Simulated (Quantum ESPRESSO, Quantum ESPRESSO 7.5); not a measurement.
# Ta(100) under a row of overlayers

Aim: how a monolayer of each of several elements shifts the work function of Ta(100).

Method: plane-wave DFT, PBE, GBRV ultrasoft pseudopotentials, in Quantum ESPRESSO 7.5.

Experimental background.

For Ta (clean (100) face), “Anisotropic work function of elemental crystals” (2019, arxiv:1902.07811) quotes earlier work: work function (clean (100) face) 4.1 eV.

### Step 1. The structure

The cell holds 5 atoms: 5 Ta. Cell: a = 3.310 Å, b = 3.310 Å, c = 22.620 Å, α = 90.0°, β = 90.0°, γ = 90.0°. It derives from Ta. Vacuum lies along c.

This is the clean slab. Each overlayer is one atom a surface cell, set on the top site and held there by symmetry.

### Step 2. Relaxation with pw.x, clean face, with nosym = False

A first try, with the settings that serve most slabs.

clean.relax.try.in reads:

```
&control
  prefix = 'clean.relax'
  outdir = './out'
  pseudo_dir = './pseudo'
  nstep = 40
  forc_conv_thr = 0.001
  calculation = 'relax'
/
&system
  ibrav = 0
  nat = 5
  ntyp = 1
  ecutwfc = 40
  ecutrho = 200
  occupations = 'smearing'
  smearing = 'mv'
  degauss = 0.02
/
&electrons
  conv_thr = 1e-07
  mixing_beta = 0.4
  electron_maxstep = 120
  mixing_mode = 'local-TF'
/
&ions
/
ATOMIC_SPECIES
  Ta  180.9479  ta_pbe_v1.uspp.F.UPF
CELL_PARAMETERS angstrom
  3.31000000000000 0.00000000000000 0.00000000000000
  0.00000000000000 3.31000000000000 0.00000000000000
  0.00000000000000 0.00000000000000 22.62000000000000
ATOMIC_POSITIONS crystal
  Ta  0.000000000000 0.000000000000 0.353669319187 0 0 0
  Ta  0.500000000000 0.500000000000 0.426834659593 0 0 0
  Ta  0.000000000000 0.000000000000 0.500000000000 0 0 0
  Ta  0.500000000000 0.500000000000 0.573165340407
  Ta  0.000000000000 0.000000000000 0.646330680813
K_POINTS automatic
  8 8 1 0 0 0
```

Started as:

```sh
OMP_NUM_THREADS=1 mpirun -n 4 pw.x -nk 4 -in clean.relax.try.in > clean.relax.try.out
```

What it wrote:

```text
Program PWSCF v.7.5 starts
[citation notice left out]

     Parallel version (MPI & OpenMP), running on       4 processor cores
     Number of MPI processes:                 4
     Threads/MPI process:                     1

     MPI processes distributed on     1 nodes
[...]
Current dimensions of program PWSCF are:
     Max number of different atomic species (ntypx) = 10
     Max number of k-points (npk) =  40000
     Max angular momentum in pseudopotentials (lmaxx) =  4
     Message from routine setup:
     using ibrav=0 with symmetry is DISCOURAGED, use correct ibrav instead

     K-points division:     npool     =       4
     Subspace diagonalization in iterative solution of the eigenvalue problem:
     a serial algorithm will be used

     G-vector sticks info
     --------------------
     sticks:   dense  smooth     PW     G-vecs:    dense   smooth      PW
     Sum         621     497    149                79701    57253    9707

     Using Slab Decomposition

     bravais-lattice index     =            0
     lattice parameter (alat)  =       6.2550  a.u.
     unit-cell volume          =    1672.4194 (a.u.)^3
     number of atoms/cell      =            5
     number of atomic types    =            1
     number of electrons       =        65.00
     number of Kohn-Sham states=           40
     kinetic-energy cutoff     =      40.0000  Ry
     charge density cutoff     =     200.0000  Ry
     scf convergence threshold =      1.0E-07
     mixing beta               =       0.4000
     number of iterations used =            8  local-TF  mixing
     energy convergence thresh.=      1.0E-04
     force convergence thresh. =      1.0E-03
     Exchange-correlation= SLA  PW   PBE  PBE
                           (   1   4   3   4   0   0   0)
     nstep                     =           40

[...]
PseudoPot. # 1 for Ta read from file:
     ./pseudo/ta_pbe_v1.uspp.F.UPF
     Pseudo is Ultrasoft + core correction, Zval = 13.0
     Generated by new atomic code, or converted to UPF format
     Using radial grid of  921 points,  7 beta functions with:
                l(1) =   0
                l(2) =   0
                l(3) =   1
                l(4) =   1
                l(5) =   2
                l(6) =   2
                l(7) =   3
     Q(r) pseudized with  6 coefficients,  rinner =    1.300   1.300   1.300
                                                       1.300   1.300   1.300
                                                       1.300

     atomic species   valence    mass     pseudopotential
     Ta               13.00   180.94790     Ta( 1.00)

     16 Sym. Ops., with inversion, found

   Cartesian axes

     site n.     atom                  positions (alat units)
[...]
negative rho (up, down):  4.820E-01 0.000E+00

[...]
total energy              =    -708.86217921 Ry
     estimated scf accuracy    <       2.49925478 Ry

[...]
iteration # 26     ecut=    40.00 Ry     beta= 0.40
[...]
negative rho (up, down):  4.864E-01 0.000E+00

[...]
total energy              =    -709.11855830 Ry
     estimated scf accuracy    <       0.00000075 Ry

     iteration # 27     ecut=    40.00 Ry     beta= 0.40
[...]
negative rho (up, down):  4.864E-01 0.000E+00

[...]
End of self-consistent calculation

          k = 0.0000 0.0000 0.0000 (  7143 PWs)   bands (ev):

   -63.7629 -63.7629 -62.8174 -62.7750 -62.6576 -30.2849 -30.2814 -30.1183
   -30.1183 -30.1146 -30.1146 -29.5236 -29.3964 -29.3964 -29.3106 -29.1478
   -29.1478 -28.9442 -28.8428 -28.8428  -2.9689  -1.5433   0.3107   0.8953
     1.0084   1.4232   1.7449   3.2747   4.3596   4.5279   5.0150   5.0150
     5.0384   5.0385   5.2810   5.3327   5.6916   5.6916   6.0419   7.1658

[...]
the Fermi energy is     4.5563 ev

!    total energy              =    -709.11855832 Ry
     estimated scf accuracy    <       0.00000003 Ry
     smearing contrib. (-TS)   =      -0.00133730 Ry
     internal energy E=F+TS    =    -709.11722102 Ry

     The total energy is F=E-TS. E is the sum of the following terms:
     one-electron contribution =   -4000.04466869 Ry
     hartree contribution      =    1997.67631251 Ry
     xc contribution           =    -210.73295055 Ry
     ewald contribution        =    1503.98408570 Ry

     convergence has been achieved in  27 iterations

     negative rho (up, down):  4.864E-01 0.000E+00

     Forces acting on atoms (cartesian axes, Ry/au):

     atom    1 type  1   force =     0.00000000    0.00000000    0.05160839
     atom    2 type  1   force =     0.00000000    0.00000000   -0.05632436
     atom    3 type  1   force =     0.00000000    0.00000000    0.00000000
     atom    4 type  1   force =     0.00000000    0.00000000    0.05632436
     atom    5 type  1   force =     0.00000000    0.00000000   -0.05160839

     Total force =     0.076393     Total SCF correction =     0.000385

     BFGS Geometry Optimization
     Energy error            =      5.2E-03 Ry
     Gradient error          =      5.6E-02 Ry/Bohr

     number of scf cycles    =   1
     number of bfgs steps    =   0

     energy             new  =    -709.1185583180 Ry

     new trust radius        =       0.0563243610 bohr
     new conv_thr            =       0.0000001000 Ry

ATOMIC_POSITIONS (crystal)
Ta               0.0000000000        0.0000000000        0.3536693192    0   0   0
Ta               0.5000000000        0.5000000000        0.4268346596    0   0   0
Ta               0.0000000000        0.0000000000        0.5000000000    0   0   0
Ta               0.5000000000        0.5000000000        0.5744830048
Ta               0.0000000000        0.0000000000        0.6451233430

 %%%%%%%%%%%%%%%%%%%%%%%%%%%%%%%%%%%%%%%%%%%%%%%%%%%%%%%%%%%%%%%%%%%%%%%%%%%%%%
     Error in routine checkallsym (1):
     some of the original symmetry operations not satisfied
 %%%%%%%%%%%%%%%%%%%%%%%%%%%%%%%%%%%%%%%%%%%%%%%%%%%%%%%%%%%%%%%%%%%%%%%%%%%%%%

     stopping ...
[the rest left out]
```

Elapsed: 69 s, on 4 MPI ranks of Arm Neoverse V1, shared host; peak memory 0.87 GiB.

This try failed: “checkallsym (1): some of the original symmetry operations not satisfied”.

The message: “checkallsym (1): some of the original symmetry operations not satisfied”. The slab starts symmetric, and holding atoms on one side alone breaks that symmetry at the first step; without symmetry the check falls away, at the price of more k points.

### Step 3. Relaxation with pw.x, clean face

The run is repeated without symmetry.

The upper layers and the overlayer are relaxed in a plain periodic cell; the small field of the images is left in for this step. Atoms flagged 0 0 0 are held.

clean.relax.in is the input of step 2 with these lines changed:

```diff
@@ -17,2 +17,3 @@
   degauss = 0.02
+  nosym = .true.
 /
```

Started as:

```sh
OMP_NUM_THREADS=1 mpirun -n 4 pw.x -nk 4 -in clean.relax.in > clean.relax.out
```

What it wrote:

```text
[banner, memory and clock lines left out]
Program PWSCF v.7.5 starts
[citation notice left out]

[...]
bravais-lattice index     =            0
     lattice parameter (alat)  =       6.2550  a.u.
     unit-cell volume          =    1672.4194 (a.u.)^3
     number of atoms/cell      =            5
     number of atomic types    =            1
     number of electrons       =        65.00
     number of Kohn-Sham states=           40
     kinetic-energy cutoff     =      40.0000  Ry
     charge density cutoff     =     200.0000  Ry
     scf convergence threshold =      1.0E-07
     mixing beta               =       0.4000
     number of iterations used =            8  local-TF  mixing
     energy convergence thresh.=      1.0E-04
     force convergence thresh. =      1.0E-03
     Exchange-correlation= SLA  PW   PBE  PBE
                           (   1   4   3   4   0   0   0)
     nstep                     =           40

[...]
PseudoPot. # 1 for Ta read from file:
     ./pseudo/ta_pbe_v1.uspp.F.UPF
     Pseudo is Ultrasoft + core correction, Zval = 13.0
     Generated by new atomic code, or converted to UPF format
     Using radial grid of  921 points,  7 beta functions with:
                l(1) =   0
                l(2) =   0
                l(3) =   1
                l(4) =   1
                l(5) =   2
                l(6) =   2
                l(7) =   3
     Q(r) pseudized with  6 coefficients,  rinner =    1.300   1.300   1.300
                                                       1.300   1.300   1.300
                                                       1.300

     atomic species   valence    mass     pseudopotential
     Ta               13.00   180.94790     Ta( 1.00)

     No symmetry found

[...]
number of k points=    34  Marzari-Vanderbilt smearing, width (Ry)=  0.0200
[...]
Dense  grid:    79701 G-vectors     FFT dimensions: (  30,  30, 200)

     Smooth grid:    57253 G-vectors     FFT dimensions: (  25,  25, 180)

     Initial potential from superposition of free atoms

     starting charge      64.9944, renormalised to      65.0000

     negative rho (up, down):  4.684E-01 0.000E+00
     Starting wfcs are   65 randomized atomic wfcs

     per-process dynamical memory:    91.6 Mb

     Self-consistent Calculation

     iteration #  1     ecut=    40.00 Ry     beta= 0.40
     Davidson diagonalization with overlap
     ethr =  1.00E-02,  avg # of iterations =  2.0

     negative rho (up, down):  4.723E-01 0.000E+00

     total energy              =    -709.23198004 Ry
     estimated scf accuracy    <       5.06565368 Ry

     iteration #  2     ecut=    40.00 Ry     beta= 0.40
[...]
negative rho (up, down):  4.820E-01 0.000E+00

[...]
total energy              =    -708.86176151 Ry
     estimated scf accuracy    <       2.49973870 Ry

     iteration #  3     ecut=    40.00 Ry     beta= 0.40
[...]
negative rho (up, down):  4.730E-01 0.000E+00

[...]
total energy              =    -708.60958555 Ry
     estimated scf accuracy    <       2.64128639 Ry

     iteration #  4     ecut=    40.00 Ry     beta= 0.40
[...]
negative rho (up, down):  4.807E-01 0.000E+00

[...]
total energy              =    -709.45776671 Ry
     estimated scf accuracy    <       5.61466850 Ry

     iteration #  5     ecut=    40.00 Ry     beta= 0.40
[...]
negative rho (up, down):  4.821E-01 0.000E+00

[...]
total energy              =    -709.30657532 Ry
     estimated scf accuracy    <       5.24822010 Ry

     iteration #  6     ecut=    40.00 Ry     beta= 0.40
[...]
negative rho (up, down):  4.819E-01 0.000E+00

[...]
total energy              =    -709.30164438 Ry
     estimated scf accuracy    <       3.76146654 Ry

[...]
iteration # 27     ecut=    40.00 Ry     beta= 0.40
[...]
negative rho (up, down):  4.865E-01 0.000E+00

[...]
total energy              =    -709.11855830 Ry
     estimated scf accuracy    <       0.00000049 Ry

     iteration # 28     ecut=    40.00 Ry     beta= 0.40
[...]
negative rho (up, down):  4.864E-01 0.000E+00

[...]
total energy              =    -709.11855831 Ry
     estimated scf accuracy    <       0.00000018 Ry

     iteration # 29     ecut=    40.00 Ry     beta= 0.40
[...]
negative rho (up, down):  4.864E-01 0.000E+00

[...]
total energy              =    -709.11855832 Ry
     estimated scf accuracy    <       0.00000027 Ry

     iteration # 30     ecut=    40.00 Ry     beta= 0.40
[...]
negative rho (up, down):  4.864E-01 0.000E+00

[...]
End of self-consistent calculation

          k = 0.0000 0.0000 0.0000 (  7143 PWs)   bands (ev):

   -63.7625 -63.7625 -62.8173 -62.7749 -62.6574 -30.2846 -30.2811 -30.1179
   -30.1179 -30.1142 -30.1142 -29.5234 -29.3962 -29.3962 -29.3105 -29.1477
   -29.1477 -28.9440 -28.8426 -28.8426  -2.9685  -1.5430   0.3110   0.8956
     1.0087   1.4235   1.7451   3.2751   4.3598   4.5281   5.0153   5.0153
     5.0387   5.0387   5.2812   5.3329   5.6919   5.6919   6.0422   7.1661

          k = 0.0000 0.1250 0.0000 (  7139 PWs)   bands (ev):

   -63.7612 -63.7612 -62.8121 -62.7741 -62.6609 -30.2885 -30.2848 -30.1518
   -30.1511 -30.1093 -30.1063 -29.5232 -29.4717 -29.3780 -29.2605 -29.1818
   -29.1507 -28.9158 -28.8637 -28.8611  -2.6460  -1.2885   0.4469   1.0757
     1.2442   1.4761   1.9839   3.2596   4.1765   4.4635   4.5336   4.6810
     4.7077   5.2013   5.2277   5.3825   5.3869   6.4490   6.4907   6.5907

[...]
the Fermi energy is     4.5565 ev

!    total energy              =    -709.11855833 Ry
     estimated scf accuracy    <       0.00000002 Ry
     smearing contrib. (-TS)   =      -0.00133691 Ry
     internal energy E=F+TS    =    -709.11722142 Ry

     The total energy is F=E-TS. E is the sum of the following terms:
     one-electron contribution =   -4000.04294339 Ry
     hartree contribution      =    1997.67457926 Ry
     xc contribution           =    -210.73294299 Ry
     ewald contribution        =    1503.98408570 Ry

     convergence has been achieved in  30 iterations

     negative rho (up, down):  4.864E-01 0.000E+00

     Forces acting on atoms (cartesian axes, Ry/au):

     atom    1 type  1   force =     0.00000015    0.00000001    0.05163488
     atom    2 type  1   force =     0.00000001   -0.00000003   -0.05634123
     atom    3 type  1   force =     0.00000001   -0.00000007    0.00000746
     atom    4 type  1   force =    -0.00000008   -0.00000003    0.05634501
     atom    5 type  1   force =    -0.00000009    0.00000013   -0.05164612

     Total force =     0.076434     Total SCF correction =     0.000577

     BFGS Geometry Optimization
     Energy error            =      5.3E-03 Ry
     Gradient error          =      5.6E-02 Ry/Bohr

     number of scf cycles    =   1
     number of bfgs steps    =   0

     energy             new  =    -709.1185583331 Ry

     new trust radius        =       0.0563450087 bohr
     new conv_thr            =       0.0000001000 Ry

ATOMIC_POSITIONS (crystal)
Ta               0.0000000000        0.0000000000        0.3536693192    0   0   0
Ta               0.5000000000        0.5000000000        0.4268346596    0   0   0
Ta               0.0000000000        0.0000000000        0.5000000000    0   0   0
Ta               0.4999999869        0.4999999947        0.5744834878
Ta              -0.0000000138        0.0000000202        0.6451224602

[...]
NEW-OLD atomic charge density approx. for the potential

     negative rho (up, down):  4.912E-01 0.000E+00

     per-process dynamical memory:   115.5 Mb

[...]
!    total energy              =    -709.12365579 Ry
[...]
Total force =     0.056777     Total SCF correction =     0.000075
[...]
number of bfgs steps    =   1
[...]
energy             new  =    -709.1236557924 Ry
[...]
new trust radius        =       0.0619795096 bohr
[...]
!    total energy              =    -709.12747218 Ry
[...]
Total force =     0.033473     Total SCF correction =     0.000781
[...]
number of bfgs steps    =   2
[...]
energy             new  =    -709.1274721848 Ry
[...]
new trust radius        =       0.0929692644 bohr
[...]
!    total energy              =    -709.12937911 Ry
[...]
Total force =     0.013047     Total SCF correction =     0.000202
[...]
number of bfgs steps    =   3
[...]
energy             new  =    -709.1293791062 Ry
[...]
new trust radius        =       0.0096007702 bohr
[...]
!    total energy              =    -709.12988152 Ry
[...]
Total force =     0.009419     Total SCF correction =     0.000036
[...]
number of bfgs steps    =   6
[...]
energy             new  =    -709.1298815250 Ry
[...]
new trust radius        =       0.0237619063 bohr
[...]
Self-consistent Calculation

[...]
iteration # 12     ecut=    40.00 Ry     beta= 0.40
[...]
negative rho (up, down):  4.893E-01 0.000E+00

[...]
End of self-consistent calculation

          k = 0.0000 0.0000 0.0000 (  7143 PWs)   bands (ev):

   -63.7129 -63.4160 -62.8136 -62.7037 -62.5145 -30.2388 -30.0646 -30.0646
   -30.0396 -29.8675 -29.8675 -29.5186 -29.3578 -29.3578 -29.1876 -28.9939
   -28.9939 -28.8801 -28.7705 -28.7705  -2.9422  -1.5127   0.4137   0.8205
     1.0472   1.5834   1.5944   3.3438   4.4233   4.6018   5.0332   5.0332
     5.1817   5.2408   5.2408   5.6782   5.6996   5.6996   5.8570   7.1634

          k = 0.0000 0.1250 0.0000 (  7139 PWs)   bands (ev):

   -63.7115 -63.4139 -62.8089 -62.7057 -62.5154 -30.2428
```

Run time: 11 min. Hardware: 4 MPI ranks; peak memory 0.95 GiB.

Step by step:

| step | energy less that of the first step (eV) | largest force (eV/Å) |
| --- | --- | --- |
| 1 | 0.0000 | 1.4487 |
| 2 | -0.0694 | 1.0699 |
| 3 | -0.1213 | 0.7275 |
| 4 | -0.1472 | 0.2855 |
| 5 | -0.1493 | 0.2463 |
| 6 | -0.1514 | 0.2186 |
| 7 | -0.1541 | 0.1903 |
| 8 | -0.1573 | 0.1496 |
| 9 | -0.1607 | 0.0851 |
| 10 | -0.1623 | 0.0038 |
| 11 | -0.1623 | 0.0002 |

The atoms that moved most (Å):

```
atom     dx     dy      dz  length
 Ta5  0.000  0.000  -0.182   0.182
 Ta4  0.000  0.000   0.038   0.038
```

The relaxation lowers the energy by 32 meV an atom. On the free atoms the largest force ends at 0.000 eV/Å.

Read from the output:

```
free energy  : -9648.2118 eV
Fermi energy : 4.586 eV
```

(Part 1 of 11 ends here.)

[Logs are printed without paths, hosts, clocks, repeated set-up lines and the standing remarks that a program may print on its own settings, such as how far it seeks lower states.]

[Hosts, paths, dates, database ids (printed as entryN), source tags and the programs' standing remarks are cut or masked in the printed files.]

[Maps of the electrostatic potential energy from the unnamed code leave out the sawtooth potential of an applied field or a dipole correction, so their vacuum need not be flat; planar profiles and work functions include it.]
